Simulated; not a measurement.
# Sn_Si (−1) in a 54-atom cell of Si (Fd-3m)

Aim: the structure, spin and electronic states of Sn_Si in Si (Fd-3m) with charge −1. The model is a cell of 54 host atoms with 1 Si taken out and 1 Sn put in.

Method: plane-wave PAW DFT, r2SCAN; relaxation and single points of a defect supercell at fixed charge in a uniform background.

## (1) Set-up

The cell holds 54 atoms: 53 Si and 1 Sn. Cell: a = 11.548 Å, b = 11.548 Å, c = 11.548 Å, α = 60.0°, β = 60.0°, γ = 60.0°. It derives from Si (space group Fd-3m). Nearest the centre at fractional (0.500, 0.500, 0.500): Sn28 at 0.00 Å, Si21 at 2.36 Å, Si9 at 2.36 Å, Si25 at 2.36 Å, Si27 at 2.36 Å, Si22 at 3.85 Å, Si10 at 3.85 Å, Si26 at 3.85 Å. The cell carries charge −1.

Coordinates:

```xyz
54
Lattice="0.0000 8.1656 8.1656 8.1656 0.0000 8.1656 8.1656 8.1656 0.0000" Properties=species:S:1:pos:R:3 pbc="T T T"
Si    4.0828    4.0828    4.0828
Si    2.7219    2.7219    2.7219
Si    6.8046    6.8046    4.0828
Si    5.4437    5.4437    2.7219
Si    9.5265    9.5265    4.0828
Si    8.1656    8.1656    2.7219
Si    6.8046    4.0828    6.8046
Si    5.4437    2.7219    5.4437
Si    9.5265    6.8046    6.8046
Si    8.1656    5.4437    5.4437
Si   12.2483    9.5265    6.8046
Si   10.8874    8.1656    5.4437
Si    9.5265    4.0828    9.5265
Si    8.1656    2.7219    8.1656
Si   12.2483    6.8046    9.5265
Si   10.8874    5.4437    8.1656
Si   14.9702    9.5265    9.5265
Si   13.6093    8.1656    8.1656
Si    4.0828    6.8046    6.8046
Si    2.7219    5.4437    5.4437
Si    6.8046    9.5265    6.8046
Si    5.4437    8.1656    5.4437
Si    9.5265   12.2483    6.8046
Si    8.1656   10.8874    5.4437
Si    6.8046    6.8046    9.5265
Si    5.4437    5.4437    8.1656
Si    9.5265    9.5265    9.5265
Sn    8.1656    8.1656    8.1656
Si   12.2483   12.2483    9.5265
Si   10.8874   10.8874    8.1656
Si    9.5265    6.8046   12.2483
Si    8.1656    5.4437   10.8874
Si   12.2483    9.5265   12.2483
Si   10.8874    8.1656   10.8874
Si   14.9702   12.2483   12.2483
Si   13.6093   10.8874   10.8874
Si    4.0828    9.5265    9.5265
Si    2.7219    8.1656    8.1656
Si    6.8046   12.2483    9.5265
Si    5.4437   10.8874    8.1656
Si    9.5265   14.9702    9.5265
Si    8.1656   13.6093    8.1656
Si    6.8046    9.5265   12.2483
Si    5.4437    8.1656   10.8874
Si    9.5265   12.2483   12.2483
Si    8.1656   10.8874   10.8874
Si   12.2483   14.9702   12.2483
Si   10.8874   13.6093   10.8874
Si    9.5265    9.5265   14.9702
Si    8.1656    8.1656   13.6093
Si   12.2483   12.2483   14.9702
Si   10.8874   10.8874   13.6093
Si   14.9702   14.9702   14.9702
Si   13.6093   13.6093   13.6093
```

Screening for the image-charge correction: ε∞ = 13.31, ε0 = 13.31, computed on the host (DFPT, PBEsol).

The cell's shortest repeat is 11.5 Å.

The total moment is held at 1 μB.

## (2) Geometry, r2SCAN

Random displacements of about 0.08 Å break the site symmetry at the start, so that the relaxation can reach a distorted minimum if there is one. Forces are taken at the zone centre alone. The cell holds 1 electron more than the neutral one, with a uniform background that keeps it neutral on the whole. The electron count is odd, so at least one spin is unpaired; this run locks the moment at 1 μB.

qm1_M1.relax/input.yaml reads:

```yaml
crystal:
  lattice:
    - [0.0, 2.7218512, 2.7218512]
    - [2.7218512, 0.0, 2.7218512]
    - [2.7218512, 2.7218512, 0.0]
  atoms:
    - { symbol: Si, position: [0.75, 0.75, 0.75] }
    - { symbol: Si, position: [0.5, 0.5, 0.5] }
  supercell: [3, 3, 3]
  defects: [{ substitution: { at: 27, symbol: Sn } }]
total_charge: -1
basis:
  ecutwfc: 500
  xc_grid: 2
hamiltonian:
  xc: r2scan
kpoints:
  mp_grid: { grid: [1, 1, 1] }
magnetization:
  spin_polarized: true
  initial_magnetization: 1
  spin_locking: { lock_magnetization: hard }
scf:
  occupations: { method: fixed }
  max_iter: 80
output:
  forces: true
  charged_corrections: { epsilon: 13.31, static_epsilon: 13.31 }
relax:
  f_tol: 0.02
  max_steps: 80
  random_displacement: { amplitude: 0.08, seed: 3289 }
checkpoint:
  write: "../qm1_M1.relax.run"
  compress: false
  write_wavefunctions: true
  write_every: 100000
```

The run is started by

```bash
dft run input.yaml --threads 4 --pin off --max-ram 6594MiB --backend cpu --events-out ev --progress --plain --runs-dir out
```

Numbers of over 12 decimals in the logs are rounded to 6 here.

The log of the run:

```text
[... repeated set-up lines and file paths are left out, and long positions are rounded to six places ...]
Warning: This run holds its total moment fixed (magnetization.spin_locking.lock_magnetization: hard) and mixes its density by anderson or broyden (scf.mixing.algorithm, typed or taken by auto). [...]
Engine: dft, aarch64-unknown-linux-gnu
Pseudopotentials: kind: paw
Pseudopotential: Si, paw, valence charge 4, recommended cutoff 500 eV (meta_gga), Si.paw
Pseudopotential: Sn, paw, valence charge 14, recommended cutoff 500 eV (meta_gga), Sn.paw
Functional definition: r2SCAN
  parameter k0 = 0.174
  parameter k1 = 0.065
  parameter a1 = 4.9479
  exchange = r2scan_x(k0 = k0, k1 = k1, a1 = a1)
  correlation = r2scan_c
Crystal: 54 atoms, lattice volume = 1088.897 Å³
Basis set: ecut = 500 eV, 27581 PW (Γ), exchange–correlation on 180×180×180 points (8 copies of the dense FFT grid, shifted against one another)
Bands: 168, of which v1, the nominal top of the filled ones, is band 114 counted from 1 (113 counted from 0)
Symmetry: 1 space group operations
k-points: 1
Non-local potential: Si, projectors of the file, l = 0: 2, l = 1: 2, l = 2: 2
Non-local potential: Sn, projectors of the file, l = 0: 2, l = 1: 2, l = 2: 2, l = 3: 2
PAW form: soft (Blöchl's): semilocal exchange-correlation on the pseudo side does not see the compensation charge
PAW frozen core: Si, regenerated for the run's functional (the file was generated under x = pbe(κ = 0.804, μ = 0.219515), c = pbe(β = 0.066725))
PAW frozen core: Sn, regenerated for the run's functional (the file was generated under x = pbe(κ = 0.804, μ = 0.219515), c = pbe(β = 0.066725))
PAW one-centre angular grid: Si, 302 points (default); XC on 160 Gauss nodes
PAW one-centre angular grid: Sn, 590 points (default); XC on 249 of its mesh's 2787 points in the sphere
Initial density: superposition of atomic densities (chi_scale 0.1, normalization cell)
Starting moments: Σ|m| = 1 μB on 54 of 54 sites
Initial wavefunctions: pseudopotential atomic-orbital guess
Functional: x = r2scan, c = r2scan; τ floored in thin density (d = 2e-4 eV/Å³)
SCF iter   1: F=—  HF=-39881.369141 eV  |F-HF|=—  |Δ(HF+E_count)|=         —  Δρ=2.53e-2 (↑2.50e-2 ↓2.53e-2)  dr2=2.51e1  dr2_τ=1.29e-1  dr2_m=3.87e-3  M=1.000 μB ∫|m|=1.002 μB  β_m=1.20  ethr=3.10e-3  ⟨swp⟩=5.0  Hψ=1179  notcnv=0  defer=102
preconditioner: auto → Resta (q_TF=auto, 2.101 Å⁻¹)  ε∞=5.3  [insulator: Δε(μ)=0.025 eV  Ē_g=8.038 eV  n_scr=168 (ndim 8)  ℏωp=16.6 eV  f_vac=0.000  ε∞_Penn≈5.3]
spin=Collinear: Resta preconditioning applied to the charge; magnetization (m = ρ↑ − ρ↓) channel mixes plain (no charge-response kernel on spin).
SCF iter   2: F=—  HF=-39881.108196 eV  |F-HF|=—  |Δ(HF+E_count)|=   2.61e-1  Δρ=1.92e-2 (↑1.91e-2 ↓1.92e-2)  dr2=1.47e1  dr2_τ=1.05e-2  dr2_m=1.70e-4  M=1.000 μB ∫|m|=1.187 μB  β_m=1.20  ethr=3.10e-3  ⟨swp⟩=1.0  Hψ=352  notcnv=0  defer=103  κ⁻¹=1.0e0(r=1)
SCF iter   3: F=—  HF=-39881.737813 eV  |F-HF|=—  |Δ(HF+E_count)|=   6.30e-1  Δρ=2.44e-3 (↑2.36e-3 ↓2.44e-3)  dr2=3.96e-1  dr2_τ=5.03e-4  dr2_m=6.46e-4  M=1.000 μB ∫|m|=1.471 μB  β_m=1.20  ethr=3.10e-3  ⟨swp⟩=3.0  Hψ=476  notcnv=0  defer=100  κ⁻¹=8.1e-3(r=2)
SCF iter   4: F=—  HF=-39881.744171 eV  |F-HF|=—  |Δ(HF+E_count)|=   6.36e-3  Δρ=1.71e-3 (↑1.71e-3 ↓1.71e-3)  dr2=1.61e-1  dr2_τ=3.25e-4  dr2_m=4.32e-5  M=1.000 μB ∫|m|=1.369 μB  β_m=1.20  ethr=1.74e-4  ⟨swp⟩=2.0  Hψ=242  notcnv=0  defer=105  κ⁻¹=2.1e-3(r=3)
SCF iter   5: F=—  HF=-39881.771298 eV  |F-HF|=—  |Δ(HF+E_count)|=   2.71e-2  Δρ=7.16e-4 (↑7.16e-4 ↓6.46e-4)  dr2=1.74e-2  dr2_τ=5.10e-5  dr2_m=9.57e-5  M=1.000 μB ∫|m|=1.267 μB  β_m=1.20  ethr=7.11e-5  ⟨swp⟩=3.0  Hψ=473  notcnv=0  defer=105  κ⁻¹=7.1e-5(r=4)
SCF iter   6: F=—  HF=-39881.773622 eV  |F-HF|=—  |Δ(HF+E_count)|=   2.32e-3  Δρ=4.41e-4 (↑4.18e-4 ↓4.41e-4)  dr2=5.92e-3  dr2_τ=2.32e-5  dr2_m=4.85e-5  M=1.000 μB ∫|m|=1.318 μB  β_m=1.20  ethr=7.65e-6  ⟨swp⟩=2.0  Hψ=469  notcnv=0  defer=105  κ⁻¹=6.2e-5(r=5)
SCF iter   7: F=—  HF=-39881.777877 eV  |F-HF|=—  |Δ(HF+E_count)|=   4.26e-3  Δρ=1.09e-4 (↑8.19e-5 ↓1.09e-4)  dr2=3.49e-4  dr2_τ=6.57e-7  dr2_m=1.32e-5  M=1.000 μB ∫|m|=1.322 μB  β_m=1.20  ethr=2.61e-6  ⟨swp⟩=2.0  Hψ=567  notcnv=0  defer=105  κ⁻¹=1.8e-5(r=6)
SCF iter   8: F=—  HF=-39881.777916 eV  |F-HF|=—  |Δ(HF+E_count)|=   3.89e-5  Δρ=4.92e-5 (↑4.92e-5 ↓4.73e-5)  dr2=1.36e-4  dr2_τ=2.90e-7  dr2_m=7.35e-7  M=1.000 μB ∫|m|=1.305 μB  β_m=1.20  ethr=1.54e-7  ⟨swp⟩=2.0  Hψ=465  notcnv=0  defer=105  κ⁻¹=3.9e-6(r=7)
SCF iter   9: F=—  HF=-39881.777860 eV  |F-HF|=—  |Δ(HF+E_count)|=   5.63e-5  Δρ=1.37e-5 (↑1.36e-5 ↓1.37e-5)  dr2=6.73e-6  dr2_τ=1.89e-8  dr2_m=3.33e-7  M=1.000 μB ∫|m|=1.304 μB  β_m=1.20  ethr=4.41e-9  ⟨swp⟩=3.0  Hψ=1208  notcnv=0  κ⁻¹=3.5e-7(r=8)
SCF iter  10: F=-39881.777863 eV  HF=-39881.777864 eV  |F-HF|=2.66e-7  |Δ(HF+E_count)|=   3.63e-6  Δρ=7.92e-6 (↑7.92e-6 ↓7.88e-6)  dr2=2.43e-6  dr2_τ=6.26e-9  dr2_m=2.01e-8  M=1.000 μB ∫|m|=1.307 μB  ethr=2.96e-9  ⟨swp⟩=4.0  Hψ=802  notcnv=0
SCF 1 converged in 10 iterations: F = -39881.777863 eV  dr2 = 2.43e-6
  greatest PAW one-centre occupation: 0.989 electrons in one spin orbital (limit 2), on the Sn atom at site 27 (counted from 0), in its partial waves of l = 2
relax step   1: F+E_penalty+E_count = -39881.77786329 eV  Δ(F+E_penalty+E_count) = +0.000e0 eV  max|allowed force component| = 2.295e0 eV/Å  Δτ_max = 0.0000 Å  (10 SCF iters, dr2 threshold 1.00e-5 eV, accepted)
[... the SCF cycles and remarks between the steps are left out from here to the last step ...]
relax step   2: F+E_penalty+E_count = -39884.59362499 eV  Δ(F+E_penalty+E_count) = -2.816e0 eV  max|allowed force component| = 5.849e-1 eV/Å  Δτ_max = 0.1987 Å  (9 SCF iters, dr2 threshold 1.00e-4 eV, accepted)
relax step   3: F+E_penalty+E_count = -39884.83725736 eV  Δ(F+E_penalty+E_count) = -2.436e-1 eV  max|allowed force component| = 7.379e-2 eV/Å  Δτ_max = 0.0456 Å  (8 SCF iters, dr2 threshold 2.14e-5 eV, accepted)
SCF iter   1: F=—  HF=-39884.840266 eV  |F-HF|=—  |Δ(HF+E_count)|=         —  Δρ=3.11e-4 (↑3.11e-4 ↓2.96e-4)  dr2=3.87e-3  dr2_τ=1.80e-4  dr2_m=3.79e-5  M=1.000 μB ∫|m|=1.324 μB  β_m=1.20  ethr=2.03e-5  ⟨swp⟩=5.0  Hψ=767  notcnv=0  defer=102
SCF iter   2: F=—  HF=-39884.842091 eV  |F-HF|=—  |Δ(HF+E_count)|=   1.83e-3  Δρ=2.39e-4 (↑2.39e-4 ↓2.23e-4)  dr2=2.20e-3  dr2_τ=1.23e-6  dr2_m=1.08e-5  M=1.000 μB ∫|m|=1.326 μB  β_m=1.20  ethr=1.70e-6  ⟨swp⟩=2.5  Hψ=543  notcnv=0  defer=103  κ⁻¹=1.0e0(r=1)
[...]
SCF iter   6: F=—  HF=-39884.842624 eV  |F-HF|=—  |Δ(HF+E_count)|=   3.76e-4  Δρ=7.69e-6 (↑6.82e-6 ↓7.69e-6)  dr2=2.66e-6  dr2_τ=3.86e-9  dr2_m=6.55e-8  M=1.000 μB ∫|m|=1.329 μB  β_m=1.20  ethr=4.17e-9  ⟨swp⟩=2.0  Hψ=455  notcnv=0  defer=98  κ⁻¹=7.8e-4(r=5)
SCF iter   7: F=—  HF=-39884.842625 eV  |F-HF|=—  |Δ(HF+E_count)|=   9.38e-8  Δρ=3.33e-6 (↑3.33e-6 ↓2.89e-6)  dr2=4.61e-7  dr2_τ=8.73e-10  dr2_m=2.59e-8  M=1.000 μB ∫|m|=1.329 μB  β_m=1.20  ethr=1.17e-9  ⟨swp⟩=2.0  Hψ=455  notcnv=0  defer=98  κ⁻¹=1.8e-4(r=6)
SCF iter   8: F=—  HF=-39884.842625 eV  |F-HF|=—  |Δ(HF+E_count)|=   6.37e-8  Δρ=2.15e-6 (↑2.09e-6 ↓2.15e-6)  dr2=2.42e-7  dr2_τ=3.45e-10  dr2_m=4.27e-9  M=1.000 μB ∫|m|=1.329 μB  β_m=1.20  ethr=2.03e-10  ⟨swp⟩=2.0  Hψ=455  notcnv=0  defer=98  κ⁻¹=3.5e-5(r=7)
SCF iter   9: F=—  HF=-39884.842625 eV  |F-HF|=—  |Δ(HF+E_count)|=   1.16e-7  Δρ=1.18e-6 (↑1.18e-6 ↓1.01e-6)  dr2=5.68e-8  dr2_τ=8.36e-11  dr2_m=2.69e-9  M=1.000 μB ∫|m|=1.329 μB  β_m=1.20  ethr=4.41e-11  ⟨swp⟩=2.0  Hψ=1026  notcnv=0  κ⁻¹=1.1e-5(r=8)
SCF iter  10: F=—  HF=-39884.842625 eV  |F-HF|=—  |Δ(HF+E_count)|=   1.64e-8  Δρ=5.29e-7 (↑5.17e-7 ↓5.29e-7)  dr2=1.43e-8  dr2_τ=1.28e-11  dr2_m=2.77e-10  M=1.000 μB ∫|m|=1.329 μB  β_m=1.20  ethr=2.50e-11  ⟨swp⟩=4.0  Hψ=790  notcnv=0  κ⁻¹=6.5e-6(r=8)
SCF iter  11: F=-39884.842625 eV  HF=-39884.842625 eV  |F-HF|=3.25e-9  |Δ(HF+E_count)|=  6.04e-10  Δρ=2.51e-7 (↑2.33e-7 ↓2.51e-7)  dr2=2.12e-9  dr2_τ=4.24e-12  dr2_m=1.74e-10  M=1.000 μB ∫|m|=1.329 μB  ethr=6.29e-12  ⟨swp⟩=3.0  Hψ=788  notcnv=0
SCF 4 converged in 11 iterations: F = -39884.842625 eV  dr2 = 2.12e-9
relax step   4: F+E_penalty+E_count = -39884.84262467 eV  Δ(F+E_penalty+E_count) = -5.367e-3 eV  max|allowed force component| = 1.990e-2 eV/Å  Δτ_max = 0.0112 Å  (11 SCF iters, accepted)
NSCF: frozen V_eff on 1 k-points
the band table was solved once a step of the walk had ended and its energy, with any forces and stress, was formed, with the checks that follow a solve (2184 applications of the Hamiltonian). They found nothing against the state; [...]
iter 1 solved again at ethr=1.00e-12 eV; its pass at ethr=3.10e-3 eV (dr2=2.12e-9 eV) is discarded
SCF iter   1: F=—  HF=-39884.842625 eV  |F-HF|=—  |Δ(HF+E_count)|=         —  Δρ=2.50e-7 (↑2.33e-7 ↓2.50e-7)  dr2=2.11e-9  dr2_τ=4.23e-12  dr2_m=1.73e-10  M=1.000 μB ∫|m|=1.329 μB  β_m=1.20  ethr=1.00e-12  ⟨swp⟩=2.5  Hψ=1215  notcnv=0
SCF iter   2: F=-39884.842625 eV  HF=-39884.842625 eV  |F-HF|=1.75e-10  |Δ(HF+E_count)|=   2.23e-9  Δρ=1.61e-7 (↑1.51e-7 ↓1.61e-7)  dr2=1.07e-9  dr2_τ=1.21e-12  dr2_m=1.52e-11  M=1.000 μB ∫|m|=1.329 μB  ethr=1.00e-12  ⟨swp⟩=2.0  Hψ=561  notcnv=0
SCF 5 converged in 2 iterations: F = -39884.842625 eV  dr2 = 1.07e-9
NSCF: frozen V_eff on 1 k-points
the band table was solved once a step of the walk had ended and its energy, with any forces and stress, was formed, with the checks that follow a solve (1290 applications of the Hamiltonian). They found nothing against the state; [...]
SCF converged after 2 iterations
Stability not checked: this state was not tested for a lower state beside it, because the mixer in use, unlike msr1, does not test its closes by its own steps (another_mixer; see scf.mixing.algorithm and scf.lower_state_search)
Magnetization: 1.0000 μB (114.0000 up, 113.0000 down)
Absolute magnetization: 1.3317 μB (∫|ρ↑−ρ↓|, with the PAW one-centre terms)
Spin contamination: 0.0036 ħ² per cell (⟨S²⟩ above its minimum at these occupations)
Per-site moments (μB) at R_I (Å): [(0.011425, 0.974589), (0.00773309, 0.971178), (0.00373369, 0.970588), [... 51 left out ...]
Free energy (F): -39884.842625 eV
Harris-Foulkes:  -39884.842625 eV  (|F-HF|=1.75e-10)
Internal energy: -39884.842625 eV  (E = F + TS)
E sigma→0 (E₀):  -39884.842625 eV
Fermi energy:    7.072704 (↑ 7.072704, ↓ 6.384977) eV
--- Per-component energies (eV) ---
  E_band       = 95.445817
  E_kinetic    = 2393.596844
  E_local      = -3075.057687  (includes V_loc(G=0)·N_el)
  E_nonlocal   = 1293.166319
  E_hartree    = 1323.418617
  E_xc         = -3120.134275
  E_vxc        = -2762.745793  (∫ρ·V_xc dr)
  E_paw        = -31705.062238  (= ΣΔE_a)
  E_vpaw       = -510.398542  (= ΣTr[D̂ρ^β])
  E_aug_tail   = 0.000215  (compensation charges beyond the density's cutoff)
  E_vtau       = 110.047269  (kinetic-family band-sum trace: ∫τ·v_τ [+ j·A + Jᵃ·Aᵃ] dr)
  E_ewald      = -6991.454791
  E_core_change = -3.315628  (= ΣΔE_core)
  E_smearing   = -0.000000  (= −TS)
  E_closure    = 0.000000  (closes the sum)
  E_deformation_potential = -12.652887  (in the stress; not in F)
  Σ components = -39884.842625   (vs F -39884.842625, Δ=0.00e0)
--- Forces (eV/Å), atoms counted from 1 ---
  atom   1  Si     0.00848955    -0.00213686    -0.00660026
  atom   2  Si    -0.00456096     0.00173123     0.01863928
  [... 6 atoms left out ...]
  atom   9  Si     0.00356282    -0.01466109     0.00582008
  [... 11 atoms left out ...]
  atom  21  Si    -0.00996444    -0.00151099     0.00276507
  [... 3 atoms left out ...]
  atom  25  Si     0.00421000     0.00750291    -0.00870098
  [... 1 atom left out ...]
  atom  27  Si     0.00362180     0.00311124     0.00681657
  atom  28  Sn    -0.00369110    -0.00521805     0.00374204
  [... 1 atom left out ...]
  atom  30  Si     0.00881959     0.01494382     0.00620968
  [... 1 atom left out ...]
  atom  32  Si     0.00024358    -0.01208401     0.00280980
  [... 1 atom left out ...]
  atom  34  Si    -0.00651747     0.01236142     0.00431430
  [... 5 atoms left out ...]
  atom  40  Si     0.01030862    -0.00286419    -0.01038684
  [... 3 atoms left out ...]
  atom  44  Si    -0.00219289     0.00994166     0.00812164
  [... 10 atoms left out ...]
  max |Σ_I F_I| component: 1.81e-3 eV/Å
--- Charged-cell corrections in eV (Makov–Payne, q = -1.000 e, ε = 13.310) ---
  F (periodic)     = -39884.842625  (uncorrected; the corrections below are reported, never added to it)
  E_corr1          = +0.151864  (monopole, q²α_M/2εL)
  F Makov-Payne    = -39884.690761  (F + E_corr1; no measured alignment; for a localised charge, not one spread in a band: unchecked)
  no potential alignment in this run, which stands beside a crystal: run the host's input off dft write-host-input, and read the two finished runs by dft place-levels (neither reads a slab, a wire or a sheet, whose cell leaves a vacuum)
--- Band table (eV) ---
  k-point 0 ↑: bands = ["-15.1908", "-15.1907", "-15.1904", "-15.1250", [... 160 left out ...] "10.2609", "12.3553", "12.4420", "12.4435"]
  k-point 0 ↓: bands = ["-15.1865", "-15.1864", "-15.1861", "-15.1213", [... 160 left out ...] "10.2848", "12.4162", "12.4553", "12.4556"]
--- Relaxed structure (4 steps of the walk, 4 accepted, 0 SCFs on fresh bases) ---
  F+E_penalty+E_count = -39884.84262467 eV   max|allowed force component| = 1.990e-2 eV/Å
  atoms:
    - { symbol: Si, position: [0.249953, 0.250201, 0.249826] }
    - { symbol: Si, position: [0.166217, 0.166655, 0.166416] }
    [... 6 atoms left out ...]
    - { symbol: Si, position: [0.233228, 0.588905, 0.588929] }
    [... 11 atoms left out ...]
    - { symbol: Si, position: [0.588951, 0.233269, 0.588848] }
    [... 3 atoms left out ...]
    - { symbol: Si, position: [0.588859, 0.589230, 0.232835] }
    [... 1 atom left out ...]
    - { symbol: Si, position: [0.588885, 0.589185, 0.588589] }
    - { symbol: Sn, position: [0.500017, 0.500079, 0.499786] }
    [... 1 atom left out ...]
    - { symbol: Si, position: [0.499848, 0.500125, 0.835395] }
    [... 1 atom left out ...]
    - { symbol: Si, position: [0.499813, 0.835961, 0.164373] }
    [... 1 atom left out ...]
    - { symbol: Si, position: [0.499627, 0.836122, 0.499533] }
    [... 5 atoms left out ...]
    - { symbol: Si, position: [0.835918, 0.164639, 0.499549] }
    [... 3 atoms left out ...]
    - { symbol: Si, position: [0.835618, 0.500110, 0.164393] }
    [... 10 atoms left out ...]
```

Run time: 1.8 min. Hardware: 4 threads of Arm Neoverse V2, shared host; peak memory 2.3 GiB; 7.1 min of CPU time.

The steps of the relaxation:

```tsv
step	energy less that of the first step (eV)	largest force component (eV/Å)
1	0.0000	2.2953
2	-2.8158	0.5849
3	-3.0594	0.0738
4	-3.0648	0.0199
```

The atoms that moved most (Å, from the sites as typed, ahead of the random displacement, the mean shift of all atoms taken out):

```tsv
atom	dx	dy	dz	length
Si25	-0.092	-0.093	0.092	0.160
Si21	-0.092	0.093	-0.092	0.160
Si9	0.091	-0.089	-0.093	0.157
Si27	0.090	0.090	0.092	0.157
Si40	-0.021	0.019	0.003	0.029
Si10	-0.003	-0.020	-0.020	0.028
Si46	-0.003	0.019	0.020	0.028
Si22	-0.019	-0.002	-0.021	0.028
```

The largest force component ends at 0.0199 eV/Å, within the tolerance of 0.02 eV/Å. The energy fell by 3.06 eV, counted from the randomly displaced start.

Neighbours of Sn28 at the end:

```tsv
atom	distance (Å)
Si27	2.515
Si9	2.515
Si21	2.516
Si25	2.517
Si26	3.874
Si44	3.874
Si24	3.875
Si30	3.875
Si22	3.876
Si32	3.876
Si12	3.876
Si40	3.876
Si16	3.877
Si34	3.877
Si46	3.877
Si10	3.877
```

[end of part 1 of 3]

[Logs are printed without paths, hosts, clocks, repeated set-up lines and the standing remarks that a program may print on its own settings, such as how far it seeks lower states.]

[Hosts, paths, dates, database ids (printed as entryN), source tags and the programs' standing remarks are cut or masked in the printed files.]

[A defect's name tells the site on which it was built; relaxed atoms can leave that site.]

[For some hosts the program warned that the k-mesh of the response run may be too coarse for force constants and the static dielectric constant; such warnings are not shown here.]
